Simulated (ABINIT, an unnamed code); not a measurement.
**A GW chain in ABINIT: NaHO (Cmcm)**

Aim: the G0W0 gap of NaHO (Cmcm) on LDA, step by step.

Main program and level: ABINIT 10.8.3; LDA and many-body steps on it, plane waves.

### 1. The starting structure

The structure is orthorhombic, space group Cmcm (No. 63). The conventional cell has a = 3.369 Å, b = 10.903 Å, c = 3.353 Å, α = 90.00°, β = 90.00°, γ = 90.00°. Nearest to Na lie 5 O at 2.28 to 2.40 Å. H has 1 O at 0.97 Å nearest. Nearest to O lie 1 H at 0.97 Å and 5 Na at 2.28 to 2.40 Å. Farther neighbours and most contacts between anions are not listed.

The cell and positions are those that the Materials Project relaxed with its own functionals (PBE, PBE+U or r2SCAN), kept fixed.

### 2. Ground state

This step: ABINIT 10.8.3; DFT, LDA, plane waves, norm-conserving pseudopotentials.

The ground-state density comes first.

Input file run.abi:

```
acell 3*1.0 Angstrom
rprim 
  1.684293693600 -5.451258420600 0.000000000000
  1.684293693600 5.451258420600 0.000000000000
  0.000000000000 0.000000000000 3.353144600000
ntypat 3
znucl 11 1 8
natom 6
typat 1 1 2 2 3 3
xred 
  0.339311000000 0.660689000000 0.250000000000
  0.660689000000 0.339311000000 0.750000000000
  0.041956340000 0.958043660000 0.250000000000
  0.958043660000 0.041956340000 0.750000000000
  0.869525650000 0.130474350000 0.750000000000
  0.130474350000 0.869525650000 0.250000000000
pp_dirpath "pseudos"
pseudos "Na.upf, H.upf, O.upf"
ecut 38
ngkpt 6 6 6
nshiftk 1
shiftk 0 0 0
kptopt 1
chksymbreak 0
nband 23
occopt 1
tolvrs 1e-10
nstep 60
prtwf 0
optforces 0
optstress 0
indata_prefix "in"
outdata_prefix "out"
tmpdata_prefix "tmp"
```

Launch:

```console
$ OMP_NUM_THREADS=1 mpirun -n 8 abinit run.abi > log
```

Numbers of over 12 decimals in the logs are rounded to 6 here.

Log:

```text
.Version 10.8.3 of ABINIT. v10.8.2 released Aug 2026.

 Symmetries : space group Cm c m (# 63); Bravais oC (1-face-center ortho.)
================================================================================
 Values of the parameters that define the memory need of the present run
     intxc =       0    ionmov =       0      iscf =       7    lmnmax =       5
     lnmax =       5     mgfft =      60  mpssoang =       3    mqgrid =    3001
     natom =       6  nloc_mem =       1    nspden =       1   nspinor =       1
    nsppol =       1      nsym =       8    n1xccc =    2501    ntypat =       3
    occopt =       1   xclevel =       1
-    mband =          23        mffmem =           1         mkmem =           7
       mpw =        4672          nfft =      129600          nkpt =          52
================================================================================
  Rough estimation (10% accuracy) of disk space for files :
================================================================================

--------------------------------------------------------------------------------
------------- Echo of variables that govern the present computation ------------
--------------------------------------------------------------------------------
 -outvars: echo values of preprocessed input variables --------
            acell      1.8897261259E+00  1.8897261259E+00  1.8897261259E+00 Bohr

      chksymbreak           0
             ecut      3.80000000E+01 Hartree
-          fftalg         312

              ixc       -1012
              kpt      0.00000000E+00  0.00000000E+00  0.00000000E+00
                       1.66666667E-01  0.00000000E+00  0.00000000E+00
                       3.33333333E-01  0.00000000E+00  0.00000000E+00
                       5.00000000E-01  0.00000000E+00  0.00000000E+00
                       1.66666667E-01  1.66666667E-01  0.00000000E+00
                       3.33333333E-01  1.66666667E-01  0.00000000E+00
                       5.00000000E-01  1.66666667E-01  0.00000000E+00
                      -3.33333333E-01  1.66666667E-01  0.00000000E+00
                      -1.66666667E-01  1.66666667E-01  0.00000000E+00
   [... 39 further rows ...]
                       3.33333333E-01  3.33333333E-01  5.00000000E-01
                       5.00000000E-01  3.33333333E-01  5.00000000E-01
                       outvar_i_n : Printing only first  50 k-points.
         kptrlatt        6    0    0      0    6    0      0    0    6
          kptrlen      3.80191497E+01
P           mkmem           7
            natom           6
            nband          23
            ngfft          60      60      36
             nkpt          52
            nstep          60
             nsym           8
           ntypat           3
              occ      2.000000  2.000000  2.000000  2.000000  2.000000  2.000000
                       2.000000  2.000000  2.000000  2.000000  2.000000  2.000000
                       2.000000  2.000000  2.000000  2.000000  0.000000  0.000000
                       0.000000  0.000000  0.000000  0.000000  0.000000
        optforces           0
        optstress           0
            prtwf           0
            rprim      1.6842936936E+00 -5.4512584206E+00  0.0000000000E+00
[...]
spgroup          63

           tolvrs      1.00000000E-10

             xred      3.3931100000E-01  6.6068900000E-01  2.5000000000E-01
[...]
znucl       11.00000    1.00000    8.00000

================================================================================

 chkinp: Checking input parameters for consistency.

================================================================================
== DATASET  1 ==================================================================
-   mpi_nproc: 8, omp_nthreads: 1 (-1 if OMP is not activated)

--- !DatasetInfo
iteration_state: {dtset: 1, }
dimensions: {natom: 6, nkpt: 52, mband: 23, nsppol: 1, nspinor: 1, nspden: 1, mpw: 4672, }
cutoff_energies: {ecut:  38.0, pawecutdg:  -1.0, }
electrons: {nelect:   3.20000000E+01, charge:   0.00000000E+00, occopt:   1.00000000E+00, tsmear:   1.00000000E-02, }

 Real(R)+Recip(G) space primitive vectors, cartesian coordinates (Bohr,Bohr^-1):
 R(1)=  3.1828538-10.3013855  0.0000000  G(1)=  0.1570917 -0.0485372  0.0000000
 R(2)=  3.1828538 10.3013855  0.0000000  G(2)=  0.1570917  0.0485372  0.0000000
 R(3)=  0.0000000  0.0000000  6.3365250  G(3)=  0.0000000  0.0000000  0.1578152
 Unit cell volume ucvol=  4.1552147E+02 bohr^3
 Angles (23,13,12)=  9.00000000E+01  9.00000000E+01  1.45660487E+02 degrees

 getcut: wavevector=  0.0000  0.0000  0.0000  ngfft=  60  60  36
         ecut(hartree)=     38.000   => boxcut(ratio)=   2.00558

--- Pseudopotential description ------------------------------------------------
- Na Generated using ONCVPSP code by D. R. Hamann
- 11.00000   9.00000  180309                  znucl, zion, pspdat
12 -1012 1 -1 1968                            pspcod,pspxc,lmax,lloc,mmax
     nproj     2     2     0
  pspatm : epsatm=    9.37365322
         --- l  ekb(1:nproj) -->
[...]
pspatm: atomic psp has been read  and splines computed

- H Generated using ONCVPSP code by D. R. Hamann
-  1.00000   1.00000  180309                  znucl, zion, pspdat
12 -1012 1 -1 1180                            pspcod,pspxc,lmax,lloc,mmax
     nproj     2     1     0
  pspatm : epsatm=    0.35439867
         --- l  ekb(1:nproj) -->
[...]
1   -0.275071
 pspatm: atomic psp has been read  and splines computed

- O Generated using ONCVPSP code by D. R. Hamann
-  8.00000   6.00000  201201                  znucl, zion, pspdat
12 -1012 2 -1 926                             pspcod,pspxc,lmax,lloc,mmax
     nproj     2     2     1
  pspatm : epsatm=    6.27558587
         --- l  ekb(1:nproj) -->
[...]
2   -1.033686
 pspatm: atomic psp has been read  and splines computed

   1.02423282E+03                                ecore*ucvol(ha*bohr**3)
--------------------------------------------------------------------------------

_setup2: Arith. and geom. avg. npw (full set) are    4648.736    4648.724

================================================================================

--- !BeginCycle
iteration_state: {dtset: 1, }
solver: {iscf: 7, nstep: 60, nline: 4, wfoptalg: 0, }
tolerances: {tolvrs: 1.00E-10, }

     iter   Etot(hartree)      deltaE(h)  residm     vres2
 ETOT  1  -125.16478909220    -1.252E+02 7.914E-02 1.954E+03
 ETOT  2  -125.12283593172     4.195E-02 3.753E-03 1.757E+03
 ETOT  3  -125.51811450456    -3.953E-01 6.403E-03 9.315E+01
 ETOT  4  -125.52815657282    -1.004E-02 1.190E-02 4.733E+00
 ETOT  5  -125.52890888274    -7.523E-04 6.616E-04 4.844E-01
 ETOT  6  -125.52893003246    -2.115E-05 2.653E-04 9.920E-02
 ETOT  7  -125.52893854597    -8.514E-06 3.246E-04 2.554E-03
 ETOT  8  -125.52893879941    -2.534E-07 2.024E-04 2.102E-05
 ETOT  9  -125.52893880367    -4.261E-09 1.611E-04 8.400E-07
 ETOT 10  -125.52893880376    -8.812E-11 1.817E-04 7.435E-09
 ETOT 11  -125.52893880376     7.105E-13 1.149E-04 4.238E-10
 ETOT 12  -125.52893880376     0.000E+00 1.278E-04 4.768E-12

 At SCF step   12       vres2   =  4.77E-12 < tolvrs=  1.00E-10 =>converged.

--- !ResultsGS
iteration_state: {dtset: 1, }
comment   : Summary of ground state results
lattice_vectors:
- [  3.1828538, -10.3013855,   0.0000000, ]
- [  3.1828538,  10.3013855,   0.0000000, ]
- [  0.0000000,   0.0000000,   6.3365250, ]
lattice_lengths: [  10.78189,   10.78189,    6.33652, ]
lattice_angles: [ 90.000,  90.000, 145.660, ] # degrees, (23, 13, 12)
lattice_volume:   4.1552147E+02
convergence: {deltae:  0.000E+00, res2:  4.768E-12, residm:  1.278E-04, diffor:  0.000E+00, }
etotal    :  -1.25528939E+02
entropy   :   0.00000000E+00
fermie    :  -1.35398791E-02
cartesian_stress_tensor: null
pressure_GPa: null
xred      :
- [  3.3931E-01,   6.6069E-01,   2.5000E-01, Na]
- [  6.6069E-01,   3.3931E-01,   7.5000E-01, Na]
- [  4.1956E-02,   9.5804E-01,   2.5000E-01,  H]
- [  9.5804E-01,   4.1956E-02,   7.5000E-01,  H]
- [  8.6953E-01,   1.3047E-01,   7.5000E-01,  O]
- [  1.3047E-01,   8.6953E-01,   2.5000E-01,  O]
cartesian_forces: null
force_length_stats: {min: null, max: null, mean: null, }

 Integrated electronic density in atomic spheres:
 ------------------------------------------------
 Atom  Sphere_radius  Integrated_density
[...]
================================================================================

 ----iterations are completed or convergence reached----

 Mean square residual over all n,k,spin=   20.713E-08; max=  12.776E-05
 reduced coordinates (array xred) for    6 atoms
[...]
0.660689000000      0.339311000000      0.750000000000
       0.041956340000      0.958043660000      0.250000000000
       0.958043660000      0.041956340000      0.750000000000
       0.869525650000      0.130474350000      0.750000000000
       0.130474350000      0.869525650000      0.250000000000
 rms dE/dt=  0.0000E+00; max dE/dt=  0.0000E+00; dE/dt below (all hartree)
    1       0.000000000000      0.000000000000      0.000000000000
    2       0.000000000000      0.000000000000      0.000000000000
    3       0.000000000000      0.000000000000      0.000000000000
    4       0.000000000000      0.000000000000      0.000000000000
    5       0.000000000000      0.000000000000      0.000000000000
    6       0.000000000000      0.000000000000      0.000000000000

 cartesian coordinates (angstrom) at end:
    1      1.684294     1.751915     0.838286
    2      1.684294    -1.751915     2.514858
    3      1.684294     4.993829     0.838286
    4      1.684294    -4.993829     2.514858
    5      1.684294    -4.028760     2.514858
    6      1.684294     4.028760     0.838286
 length scales=  1.889726125908  1.889726125908  1.889726125908 bohr
              =  1.000000000000  1.000000000000  1.000000000000 angstroms
 prteigrs : about to open file out_EIG
 Fermi (or HOMO) energy (hartree) =  -0.01354   Average Vxc (hartree)=  -0.34845
 Eigenvalues (hartree) for nkpt=  52  k points:
 kpt#   1, nband= 23, wtk=  0.00463, kpt=  0.0000  0.0000  0.0000 (reduced coord)
  -1.78813   -1.78739   -0.78294   -0.77995   -0.77738   -0.77724   -0.77525   -0.77502
  -0.64358   -0.62114   -0.21350   -0.14728   -0.03129   -0.02320   -0.02102   -0.01354
   0.09306    0.30103    0.30655    0.38823    0.40396    0.50353    0.51504
 prteigrs : prtvol=0 or 1, do not print more k-points.

--- !EnergyTerms
iteration_state     : {dtset: 1, }
comment             : Components of total free energy in Hartree
kinetic             :  7.89400300646741E+01
hartree             :  4.46411728484025E+01
xc                  : -2.23769889147528E+01
Ewald energy        : -6.87722945758334E+01
psp_core            :  2.46493353509457E+00
local_psp           : -1.25097358936977E+02
non_local_psp       : -3.53284328243645E+01
total_energy        : -1.25528938803756E+02
total_energy_eV     : -3.41581643883713E+03
band_energy         : -2.00802949875918E+01

== END DATASET(S) ==============================================================
================================================================================

 -outvars: echo values of variables after computation  --------
           etotal     -1.2552893880E+02
            nband          23
             nkpt          52
          spgroup          63
 [... the other variables as echoed above ...]

 Calculation completed.
```

It took 20 s on 8 MPI ranks of AMD EPYC 9R45, shared host; peak memory 0.83 GiB.

Numbers from this step:

```yaml
total_energy: -3415.8164 eV
gap: 2.901 eV
k_of_the_valence_top: 0, 0, 0
k_of_the_conduction_bottom: 0, 0, 0
least_direct_gap: 2.901 eV
```

The gap is direct, at Γ.

(Part 1 of 3 ends here.)

[Paths, hosts, dates, memory and timing lines, banners, echoed tables and standing remarks are left out of the program output.]

[Logs are printed without paths, hosts, clocks, repeated set-up lines and the standing remarks that a program may print on its own settings, such as how far it seeks lower states.]

[Runs of the session that timed out or met a known fault of the program may be left out.]

[Hosts, paths, dates, database ids (printed as entryN), source tags and the programs' standing remarks are cut or masked in the printed files.]

[G0W0 gaps are taken among the corrected bands and points alone; a level outside them can change the order at an edge.]

[Where the unnamed code stands beside ABINIT at settings called matched, ABINIT's density can come from a denser mesh and the files from another edition; pairs whose starting gaps differed by over 0.03 eV were left out, so agreement reads better than it is.]
